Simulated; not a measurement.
# GaN: muon and muonium states

Aim: the sites at which an implanted muon comes to rest in GaN, and what a muon-spin experiment would see there. The muon is a hydrogen atom in the runs.

Program: an electronic-structure code. Level of theory: DFT, PBE, plane-wave PAW, PAW set soft_2, spin-polarised where the cell is neutral, scalar-relativistic. Results are calculated unless marked as measured.

The database entry behind the starting cell differs from later determinations by our own check (about 0.3 % short, ideal inner coordinate), so it need not match the best structure at ambient conditions.

### Step 1. The starting structure

The cell holds 17 atoms: 8 Ga, 8 N and 1 H. Cell: a = 6.066 Å, b = 6.066 Å, c = 6.360 Å, α = 74.8°, β = 74.8°, γ = 116.8°. It derives from GaN. Nearest the centre at fractional (0.158, 0.821, 0.005): H17 at 0.00 Å, Ga1 at 1.97 Å, Ga3 at 2.05 Å, Ga4 at 2.05 Å, N9 at 2.09 Å, N11 at 2.16 Å, N12 at 2.16 Å, N13 at 2.34 Å. The cell carries charge +1.

As a file:

```xyz
17
Lattice="-3.1800 0.0000 -5.1660 -3.1800 0.0000 5.1660 -3.1800 5.5079 0.0000" Properties=species:S:1:pos:R:3 pbc="T T T"
Ga   -4.7700    0.9180   -2.5830
Ga   -6.3600    3.6719   -2.5830
Ga   -4.7700    0.9180    2.5830
Ga   -6.3600    3.6719    2.5830
Ga   -3.1800    1.8360    0.0000
Ga   -4.7700    4.5899    0.0000
Ga   -6.3600    1.8360    0.0000
Ga   -7.9500    4.5899    0.0000
N    -4.7700    0.9180   -0.6457
N    -6.3600    3.6719   -0.6457
N    -1.5900    0.9180   -0.6458
N    -3.1800    3.6719   -0.6458
N    -3.1800    1.8360    1.9373
N    -4.7700    4.5899    1.9373
N    -3.1800    1.8360   -3.2288
N    -4.7700    4.5899   -3.2288
H    -3.1300    0.0300    3.4240
```

### Step 2. Start at (0.158, 0.821, 0.005), cell charge +1

The muon is put into a void, 1.97 Å from the nearest atom. The cell has one electron fewer, as for a bare positive muon.

input.yaml reads:

```yaml
crystal:
  lattice:
    - [-3.18, 0.0, -5.166]
    - [-3.18, 0.0, 5.166]
    - [-3.18, 5.50792157, 0.0]
  atoms:
    - { symbol: Ga, position: [0.916666667, 0.416666667, 0.166666667] }
    - { symbol: Ga, position: [0.916666667, 0.416666667, 0.666666667] }
    - { symbol: Ga, position: [0.416666667, 0.916666667, 0.166666667] }
    - { symbol: Ga, position: [0.416666667, 0.916666667, 0.666666667] }
    - { symbol: Ga, position: [0.333333333, 0.333333333, 0.333333333] }
    - { symbol: Ga, position: [0.333333333, 0.333333333, 0.833333333] }
    - { symbol: Ga, position: [0.833333333, 0.833333333, 0.333333333] }
    - { symbol: Ga, position: [0.833333333, 0.833333333, 0.833333333] }
    - { symbol: "N", position: [0.729166667, 0.604166667, 0.166666667] }
    - { symbol: "N", position: [0.729166667, 0.604166667, 0.666666667] }
    - { symbol: "N", position: [0.229166667, 0.104166667, 0.166666667] }
    - { symbol: "N", position: [0.229166667, 0.104166667, 0.666666667] }
    - { symbol: "N", position: [0.145833333, 0.520833333, 0.333333333] }
    - { symbol: "N", position: [0.145833333, 0.520833333, 0.833333333] }
    - { symbol: "N", position: [0.645833333, 0.020833333, 0.333333333] }
    - { symbol: "N", position: [0.645833333, 0.020833333, 0.833333333] }
    - { symbol: H, position: [0.15802, 0.82081, 0.00545] }
total_charge: 1
kpoints:
  mp_grid: { grid: [2, 2, 2] }
scf:
  lower_state_search: "off"
  occupations: { method: fermi_dirac, width: 0.02 }
hamiltonian:
  xc: pbe
output:
  efg:
    contact_densities: true
    quadrupole_moments_barn: { Ga: 0.171, "N": 0.02044 }
  forces: true
# [... lines on directions and stored grids left out ...]
relax:
  f_tol: 0.03
  max_steps: 35
```

The run is started by

```bash
> dft run input.yaml --threads 2 --pin off --max-ram 5120MiB --backend cpu --events-out ev --progress --plain --runs-dir out
```

Numbers of over 12 decimals in the logs are rounded to 6 here.

Log:

```text
Engine: dft, aarch64-unknown-linux-gnu
Pseudopotentials: kind: paw
Pseudopotential: Ga, paw, valence charge 13, recommended cutoff 420 eV (normal), Ga.paw
Pseudopotential: N, paw, valence charge 5, recommended cutoff 420 eV (normal), N.paw
Pseudopotential: H, paw, valence charge 1, recommended cutoff 420 eV (normal), H.paw
Functional definition: PBE
  parameter kappa = 0.804
  parameter beta = 0.066725
  exchange = pbe_x(kappa = kappa, mu = beta*pi^2/3)
  correlation = pbe_c(beta = beta)
Crystal: 17 atoms, lattice volume = 180.967 Å³
Basis set: ecut = 420 eV, 3525 PW (Γ), exchange–correlation on 90×90×90 points (8 copies of the dense FFT grid, shifted against one another)
Bands: 89, of which v1, the nominal top of the filled ones, is band 72 counted from 1 (71 counted from 0)
Symmetry: 1 space group operations
Space group: P1 (ITA 1), of the structure as read, at distance tolerance 5.7e-5 Å
k-points: 8
Non-local potential: Ga, projectors of the file, l = 0: 2, l = 1: 2, l = 2: 3, l = 3: 1
Non-local potential: N, projectors of the file, l = 0: 2, l = 1: 2, l = 2: 1
Non-local potential: H, projectors of the file, l = 0: 2, l = 1: 1
PAW form: soft (Blöchl's): semilocal exchange-correlation on the pseudo side does not see the compensation charge
PAW one-centre angular grid: Ga, 590 points (default); XC on 64 Gauss nodes
PAW one-centre angular grid: N, 110 points (default); XC on 64 Gauss nodes
PAW one-centre angular grid: H, 110 points (default); XC on 64 Gauss nodes
Initial density: superposition of atomic densities (neutral atoms scaled as one to the charged cell's electrons: chi_scale 0, normalization atom), corrected by the library's trained network
Initial wavefunctions: pseudopotential atomic-orbital guess
Functional: x = pbe(κ = 0.804, μ = 0.219515), c = pbe(β = 0.066725)
SCF iter   1: F=—  HF=-33367.035355 eV  |F-HF|=—  |Δ(HF+E_count)|=         —  Δρ=4.10e-2  dr2=3.16e0  ethr=1.77e-3  ⟨swp⟩=6.0  Hψ=2532  notcnv=0  defer=18
preconditioner: auto → Resta (q_TF=auto, 2.626 Å⁻¹)  ε∞=4.7  [insulator: Δε(μ)=0.308 eV  Ē_g=17.161 eV  σ=0.020 eV  W_gap=1.00  n_scr=58 (ndim 8)  ℏωp=33.1 eV  f_vac=0.007  D(μ)=0.02/eV (n_scr^D=0)  ε∞_Penn≈4.7]
SCF iter   2: F=—  HF=-33366.228752 eV  |F-HF|=—  |Δ(HF+E_count)|=   8.07e-1  Δρ=1.43e-2  dr2=4.49e-1  ethr=1.77e-3  ⟨swp⟩=3.8  Hψ=1377  notcnv=0  defer=72
SCF iter   3: F=—  HF=-33366.071988 eV  |F-HF|=—  |Δ(HF+E_count)|=   1.57e-1  Δρ=6.03e-3  dr2=8.06e-2  ethr=3.12e-4  ⟨swp⟩=2.9  Hψ=1278  notcnv=0  defer=72
SCF iter   4: F=—  HF=-33366.047743 eV  |F-HF|=—  |Δ(HF+E_count)|=   2.42e-2  Δρ=2.23e-3  dr2=8.45e-3  ethr=5.60e-5  ⟨swp⟩=3.0  Hψ=1431  notcnv=0  defer=70
[...]
NSCF: frozen V_eff on 8 k-points
[...]
SCF converged after 6 iterations
Free energy (F): -33368.594211 eV
Harris-Foulkes:  -33368.594211 eV  (|F-HF|=4.21e-9)
Internal energy: -33368.594211 eV  (E = F + TS)
E sigma→0 (E₀):  -33368.594211 eV
Fermi energy:    10.860234 eV
[...]
--- Forces (eV/Å), atoms counted from 1 ---
  atom   1  Ga    -0.00431064    -0.00049472     0.00282401
  atom   2  Ga    -0.00110419    -0.00077864    -0.00242386
  atom   3  Ga     0.00127828     0.00151347    -0.00291008
  atom   4  Ga     0.00091698     0.00217859     0.00228548
  atom   5  Ga     0.00265462     0.00190845     0.00212738
  atom   6  Ga     0.00165667    -0.00152732     0.00104572
  atom   7  Ga     0.00029004     0.00132719     0.00186235
  atom   8  Ga    -0.00366935    -0.00051886    -0.00312533
[...]
atom  14  N     -0.00011493    -0.00079660    -0.00267484
  atom  15  N      0.00120858     0.00127362    -0.00065834
  atom  16  N     -0.00087510    -0.00132142     0.00079281
  atom  17  H      0.00307820    -0.00134754    -0.00001399
  max |Σ_I F_I| component: 3.46e-5 eV/Å
--- PAW observables at the nuclei: V_zz in 10²¹ V/m², potentials from the cell's mean, atoms counted from 1 ---
[...]
atom  16  N  V_zz =    +0.589836   η = 0.0988   by run symmetry: allowed   C_q = +0.2915 MHz
            electrostatic potential = -518.395908 V   contact ρ = 1413.429720 e/Å³
  atom  17  H  V_zz =    +3.064780   η = 0.0266   by run symmetry: allowed
            electrostatic potential = -43.315415 V   contact ρ = 3.015444 e/Å³
--- Band table (eV; the first three rows and the last of 8) ---
  k-point 0: bands = [... 68 lower, 8.8985, 9.7455, 9.8689, 9.9271, 11.7923, 13.5747, 14.1560, 14.3344, ... 13 higher]
  k-point 1: bands = [... 68 lower, 8.9759, 9.1276, 9.2924, 9.5249, 13.8836, 14.2436, 15.0087, 15.5945, ... 13 higher]
  k-point 2: bands = [... 68 lower, 8.8924, 9.0039, 9.1047, 9.2400, 14.2247, 14.3078, 15.0986, 15.7703, ... 13 higher]
  k-point 7: bands = [... 68 lower, 8.2466, 8.5953, 8.6384, 8.7831, 14.1201, 14.9562, 15.1632, 15.2526, ... 13 higher]
--- Relaxed structure (12 steps of the walk, 11 accepted, 0 SCFs on fresh bases) ---
  F+E_penalty+E_count = -33368.59421147 eV   max|allowed force component| = 4.310e-3 eV/Å
  atoms:
    - { symbol: Ga, position: [0.933627, 0.396295, 0.169731] }
    - { symbol: Ga, position: [0.928839, 0.419248, 0.664539] }
    - { symbol: Ga, position: [0.427190, 0.918466, 0.163794] }
    - { symbol: Ga, position: [0.418907, 0.914939, 0.667844] }
    - { symbol: Ga, position: [0.341625, 0.331251, 0.332046] }
    - { symbol: Ga, position: [0.342906, 0.336294, 0.829267] }
    - { symbol: Ga, position: [0.840591, 0.841545, 0.345615] }
    - { symbol: Ga, position: [0.837534, 0.847506, 0.810232] }
    - { symbol: N, position: [0.775557, 0.631630, 0.149122] }
    - { symbol: N, position: [0.736125, 0.602131, 0.665781] }
    - { symbol: N, position: [0.240159, 0.109371, 0.163730] }
    - { symbol: N, position: [0.237456, 0.108891, 0.661870] }
    - { symbol: N, position: [0.161895, 0.523481, 0.330515] }
    - { symbol: N, position: [0.152667, 0.520832, 0.833352] }
    - { symbol: N, position: [0.646186, 0.017092, 0.337157] }
    - { symbol: N, position: [0.649934, 0.026916, 0.829825] }
    - { symbol: H, position: [-0.013178, 0.774923, 0.051031] }
```

It took 45 s on 2 threads of Arm Neoverse V2, shared host; peak memory 0.58 GiB.

Relaxation path:

| step | energy less that of the first step (eV) | largest force component (eV/Å) |
| --- | --- | --- |
| 1 | 0.0000 | 0.6185 |
| 2 | -0.2112 | 0.7993 |
| 3 | -0.4844 | 1.1596 |
| 4 | -0.8899 | 1.7531 |
| 5 | -1.4138 | 2.3762 |
| 6 | -1.9861 | 2.6341 |
| 7 | -2.3488 | 2.0622 |
| 8 | -2.0153 | 7.0755 |
| 9 | -2.5210 | 0.8710 |
| 10 | -2.5417 | 0.1188 |
| 11 | -2.5450 | 0.0443 |
| 12 | -2.5453 | 0.0043 |

Relaxation step 8 was tried and not accepted.

The atoms that moved most (Å):

| atom | dx | dy | dz | length |
| --- | --- | --- | --- | --- |
| H17 | 0.545 | 0.251 | 0.647 | 0.883 |
| N9 | -0.179 | -0.097 | -0.098 | 0.226 |
| Ga1 | 0.001 | 0.017 | -0.193 | 0.194 |
| Ga8 | 0.015 | -0.127 | 0.052 | 0.138 |
| Ga7 | -0.088 | 0.068 | 0.005 | 0.111 |
| N13 | -0.051 | -0.016 | -0.069 | 0.087 |
| Ga2 | -0.040 | -0.012 | -0.050 | 0.065 |
| Ga3 | -0.030 | -0.016 | -0.045 | 0.056 |

The relaxed structure:

```
Ga N H
1.0
    -3.18000    0.00000   -5.16600
    -3.18000    0.00000    5.16600
    -3.18000    5.50792    0.00000
Ga N H
8 8 1
Direct
  0.93363 0.39629 0.16973
  0.92884 0.41925 0.66454
  0.42719 0.91847 0.16379
  0.41891 0.91494 0.66784
  0.34162 0.33125 0.33205
  0.34291 0.33629 0.82927
  0.84059 0.84154 0.34562
  0.83753 0.84751 0.81023
  0.77556 0.63163 0.14912
  0.73612 0.60213 0.66578
  0.24016 0.10937 0.16373
  0.23746 0.10889 0.66187
  0.16190 0.52348 0.33051
  0.15267 0.52083 0.83335
  0.64619 0.01709 0.33716
  0.64993 0.02692 0.82982
  0.98682 0.77492 0.05103
```

Nearest to the muon at the end: N 1.04 Å, Ga 2.02 Å, Ga 2.06 Å, Ga 2.08 Å, N 2.27 Å, N 2.35 Å. The second moment of the nuclear dipoles gives a zero-field width Δ of 0.296 μs⁻¹.

### Step 3. Start at (0.158, 0.821, 0.005), neutral cell

The muon is put into a void, 1.97 Å from the nearest atom. The cell keeps the electron, as for muonium.

Edit input.yaml of step 2 so:

```diff
@@ -22,4 +22,5 @@
     - { symbol: "N", position: [0.645833333, 0.020833333, 0.833333333] }
-    - { symbol: H, position: [0.15802, 0.82081, 0.00545] }
-total_charge: 1
+    - { symbol: H, position: [0.15802, 0.82081, 0.00545], spin: 0.8 }
+magnetization:
+  spin_polarized: true
 kpoints:
```

Log:

```text
[...]
Crystal: 17 atoms, lattice volume = 180.967 Å³
Basis set: ecut = 420 eV, 3525 PW (Γ), exchange–correlation on 90×90×90 points (8 copies of the dense FFT grid, shifted against one another)
Bands: 90, of which v1, the nominal top of the filled ones, is band 73 counted from 1 (72 counted from 0)
Symmetry: 1 space group operations
[...]
k-points: 8
[...]
Starting moments: Σ|m| = 0.8 μB on 1 of 17 sites
[...]
SCF iter   1: F=—  HF=-33361.219620 eV  |F-HF|=—  |Δ(HF+E_count)|=         —  Δρ=5.56e-2 (↑5.56e-2 ↓5.20e-2)  dr2=1.98e1  dr2_m=2.88e-2  M=1.000 μB ∫|m|=1.004 μB  β_m=1.00  ethr=3.10e-3  ⟨swp⟩=5.9  Hψ=4854  notcnv=0  defer=13
[...]
spin=Collinear: Resta preconditioning applied to the charge; magnetization (m = ρ↑ − ρ↓) channel mixes plain (no charge-response kernel on spin).
[...]
F+E_penalty+E_count = -33355.82520280 eV   max|allowed force component| = 1.270e-2 eV/Å
  atoms:
    - { symbol: Ga, position: [0.918474, 0.418027, 0.166199] }
    - { symbol: Ga, position: [0.916105, 0.415104, 0.667896] }
    - { symbol: Ga, position: [0.414915, 0.914410, 0.166220] }
    - { symbol: Ga, position: [0.416019, 0.912991, 0.670063] }
    - { symbol: Ga, position: [0.332153, 0.333129, 0.333769] }
    - { symbol: Ga, position: [0.334200, 0.332038, 0.832464] }
    - { symbol: Ga, position: [0.831695, 0.834006, 0.333425] }
    - { symbol: Ga, position: [0.834516, 0.832411, 0.832470] }
    - { symbol: N, position: [0.724363, 0.604039, 0.167610] }
    - { symbol: N, position: [0.728720, 0.604549, 0.665788] }
    - { symbol: N, position: [0.227485, 0.107059, 0.167601] }
    - { symbol: N, position: [0.229540, 0.105434, 0.664024] }
    - { symbol: N, position: [0.143275, 0.517595, 0.338258] }
    - { symbol: N, position: [0.144309, 0.516054, 0.832603] }
    - { symbol: N, position: [0.643082, 0.021841, 0.334217] }
    - { symbol: N, position: [0.650386, 0.022194, 0.832608] }
    - { symbol: H, position: [0.168782, 0.829930, 0.000235209] }
[key lines of the parts left out:]
SCF converged after 7 iterations
Magnetization: 0.7500 μB (72.8750 up, 72.1250 down)
Free energy (F): -33355.825203 eV
Fermi energy:    10.671438 eV
```

Elapsed: 36 s, on 2 threads; peak memory 0.68 GiB; 71 s of CPU time.

Relaxation path:

| step | energy less that of the first step (eV) | largest force component (eV/Å) |
| --- | --- | --- |
| 1 | 0.0000 | 0.4675 |
| 2 | -0.0388 | 0.2161 |
| 3 | -0.0467 | 0.0679 |
| 4 | -0.0471 | 0.0127 |

The atoms that moved most (Å):

| atom | dx | dy | dz | length |
| --- | --- | --- | --- | --- |
| H17 | -0.047 | -0.029 | -0.008 | 0.055 |
| N14 | 0.022 | -0.004 | -0.017 | 0.028 |
| N9 | 0.013 | 0.005 | 0.024 | 0.028 |
| N13 | 0.003 | 0.027 | -0.004 | 0.027 |
| N11 | -0.007 | 0.005 | 0.024 | 0.025 |
| Ga4 | 0.003 | 0.019 | -0.016 | 0.025 |
| N16 | -0.016 | -0.004 | -0.016 | 0.024 |
| N15 | 0.003 | 0.005 | 0.019 | 0.020 |

Final coordinates:

```xyz
17
Lattice="-3.1800 0.0000 -5.1660 -3.1800 0.0000 5.1660 -3.1800 5.5079 0.0000" Properties=species:S:1:pos:R:3 pbc="T T T"
Ga   -4.7786    0.9154   -2.5853
Ga   -6.3572    3.6787   -2.5882
Ga   -4.7558    0.9155    2.5804
Ga   -6.3571    3.6907    2.5674
Ga   -3.1770    1.8384    0.0050
Ga   -4.7659    4.5851   -0.0112
Ga   -6.3572    1.8365    0.0119
Ga   -7.9481    4.5852   -0.0109
N    -4.7573    0.9232   -0.6216
N    -6.3570    3.6671   -0.6415
N    -1.5968    0.9231   -0.6221
N    -3.1768    3.6574   -0.6411
N    -3.1772    1.8631    1.9337
N    -4.7476    4.5859    1.9204
N    -3.1773    1.8408   -3.2093
N    -4.7865    4.5859   -3.2452
H    -3.1767    0.0013    3.4155
```

Nearest to the muon at the end: Ga 2.01 Å, Ga 2.01 Å, Ga 2.01 Å, N 2.16 Å, N 2.16 Å, N 2.16 Å. The cell's moment is 0.75 μB: the electron is only partly bound, so no coupling is read.

### Step 4. Start at (0.516, 0.564, 0.227), cell charge +1

The muon is put 1.13 Å from its nearest atom, a rough guess at a bonding site. The cell has one electron fewer, as for a bare positive muon.

Edit input.yaml of step 3 so:

```diff
@@ -22,5 +22,4 @@
     - { symbol: "N", position: [0.645833333, 0.020833333, 0.833333333] }
-    - { symbol: H, position: [0.15802, 0.82081, 0.00545], spin: 0.8 }
-magnetization:
-  spin_polarized: true
+    - { symbol: H, position: [0.51586, 0.56399, 0.22715] }
+total_charge: 1
 kpoints:
@@ -37,3 +36,2 @@
   forces: true
-# [... lines on directions and stored grids left out ...]
 relax:
```

Log:

```text
[...]
Crystal: 17 atoms, lattice volume = 180.967 Å³
Basis set: ecut = 420 eV, 3525 PW (Γ), exchange–correlation on 90×90×90 points (8 copies of the dense FFT grid, shifted against one another)
Bands: 89, of which v1, the nominal top of the filled ones, is band 72 counted from 1 (71 counted from 0)
Symmetry: 1 space group operations
[...]
k-points: 8
[...]
SCF iter   1: F=—  HF=-33365.258457 eV  |F-HF|=—  |Δ(HF+E_count)|=         —  Δρ=3.27e-2  dr2=1.19e0  ethr=1.77e-3  ⟨swp⟩=6.0  Hψ=2964  notcnv=0  defer=15
[...]
SCF iter   7: F=-33364.723683 eV  HF=-33364.723689 eV  |F-HF|=5.89e-6  |Δ(HF+E_count)|=   5.91e-6  Δρ=6.80e-5  dr2=8.75e-6  ethr=1.56e-8  ⟨swp⟩=5.0  Hψ=2914  notcnv=0
SCF 1 converged in 7 iterations: F = -33364.723683 eV  dr2 = 8.75e-6
[...]
F+E_penalty+E_count = -33368.41760012 eV   max|allowed force component| = 2.624e-2 eV/Å
  atoms:
    - { symbol: Ga, position: [0.917303, 0.401541, 0.169757] }
    - { symbol: Ga, position: [0.908513, 0.401382, 0.673806] }
    - { symbol: Ga, position: [0.406072, 0.910213, 0.172476] }
    - { symbol: Ga, position: [0.413779, 0.906528, 0.673865] }
    - { symbol: Ga, position: [0.310205, 0.306663, 0.348532] }
    - { symbol: Ga, position: [0.324353, 0.326069, 0.838682] }
    - { symbol: Ga, position: [0.833228, 0.829940, 0.348162] }
    - { symbol: Ga, position: [0.844898, 0.833372, 0.810840] }
    - { symbol: N, position: [0.710781, 0.603366, 0.174586] }
    - { symbol: N, position: [0.719414, 0.588174, 0.672411] }
    - { symbol: N, position: [0.221603, 0.096909, 0.170103] }
    - { symbol: N, position: [0.228445, 0.097088, 0.672575] }
    - { symbol: N, position: [0.136575, 0.512049, 0.338575] }
    - { symbol: N, position: [0.136293, 0.514625, 0.837969] }
    - { symbol: N, position: [0.637967, 0.013583, 0.338624] }
    - { symbol: N, position: [0.640962, 0.00574581, 0.842238] }
    - { symbol: H, position: [0.625472, 0.716744, 0.143948] }
[key lines of the parts left out:]
SCF converged after 4 iterations
Free energy (F): -33368.417600 eV
Fermi energy:    10.875506 eV
```

Run time: 25 s. Hardware: 2 threads; peak memory 0.57 GiB.

Step by step:

| step | energy less that of the first step (eV) | largest force component (eV/Å) |
| --- | --- | --- |
| 1 | 0.0000 | 15.1646 |
| 2 | -2.2439 | 7.1068 |
| 3 | -3.3395 | 2.3077 |
| 4 | -3.6063 | 0.6636 |
| 5 | -3.6667 | 0.4568 |
| 6 | -3.6903 | 0.2167 |
| 7 | -3.6939 | 0.0258 |
| 8 | -3.6939 | 0.0262 |

The atoms that moved most (Å):

| atom | dx | dy | dz | length |
| --- | --- | --- | --- | --- |
| H17 | -0.570 | -0.458 | 0.223 | 0.764 |
| Ga8 | 0.035 | -0.124 | -0.060 | 0.142 |
| Ga5 | 0.110 | 0.084 | -0.018 | 0.139 |
| N9 | 0.036 | 0.044 | 0.091 | 0.107 |
| Ga7 | -0.036 | 0.082 | -0.017 | 0.091 |
| Ga1 | 0.036 | 0.017 | -0.081 | 0.091 |
| N16 | 0.035 | 0.049 | -0.053 | 0.080 |
| N10 | 0.064 | 0.032 | -0.032 | 0.078 |

The relaxed structure:

```xyz
17
Lattice="-3.1800 0.0000 -5.1660 -3.1800 0.0000 5.1660 -3.1800 5.5079 0.0000" Properties=species:S:1:pos:R:3 pbc="T T T"
Ga   -4.7338    0.9350   -2.6644
Ga   -6.3082    3.7113   -2.6198
Ga   -4.7343    0.9500    2.6044
Ga   -6.3415    3.7116    2.5455
Ga   -3.0700    1.9197   -0.0183
Ga   -4.7353    4.6194    0.0089
Ga   -6.3960    1.9176   -0.0170
Ga   -7.9154    4.4660   -0.0595
N    -4.7342    0.9616   -0.5549
N    -6.2964    3.7036   -0.6780
N    -1.5538    0.9369   -0.6442
N    -3.1740    3.7045   -0.6786
N    -3.1393    1.8648    1.9397
N    -4.7347    4.6155    1.9545
N    -3.1488    1.8651   -3.2256
N    -4.7348    4.6390   -3.2815
H    -4.7260    0.7929    0.4715
```

Nearest to the muon at the end: N 1.04 Å, Ga 1.91 Å, Ga 2.06 Å, Ga 2.07 Å, Ga 2.14 Å, N 2.18 Å. The second moment of the nuclear dipoles gives a zero-field width Δ of 0.314 μs⁻¹.

(Part 1 of 2 ends here.)

[Logs are printed without paths, hosts, clocks, repeated set-up lines and the standing remarks that a program may print on its own settings, such as how far it seeks lower states.]

[Hosts, paths, dates, database ids (printed as entryN), source tags and the programs' standing remarks are cut or masked in the printed files.]
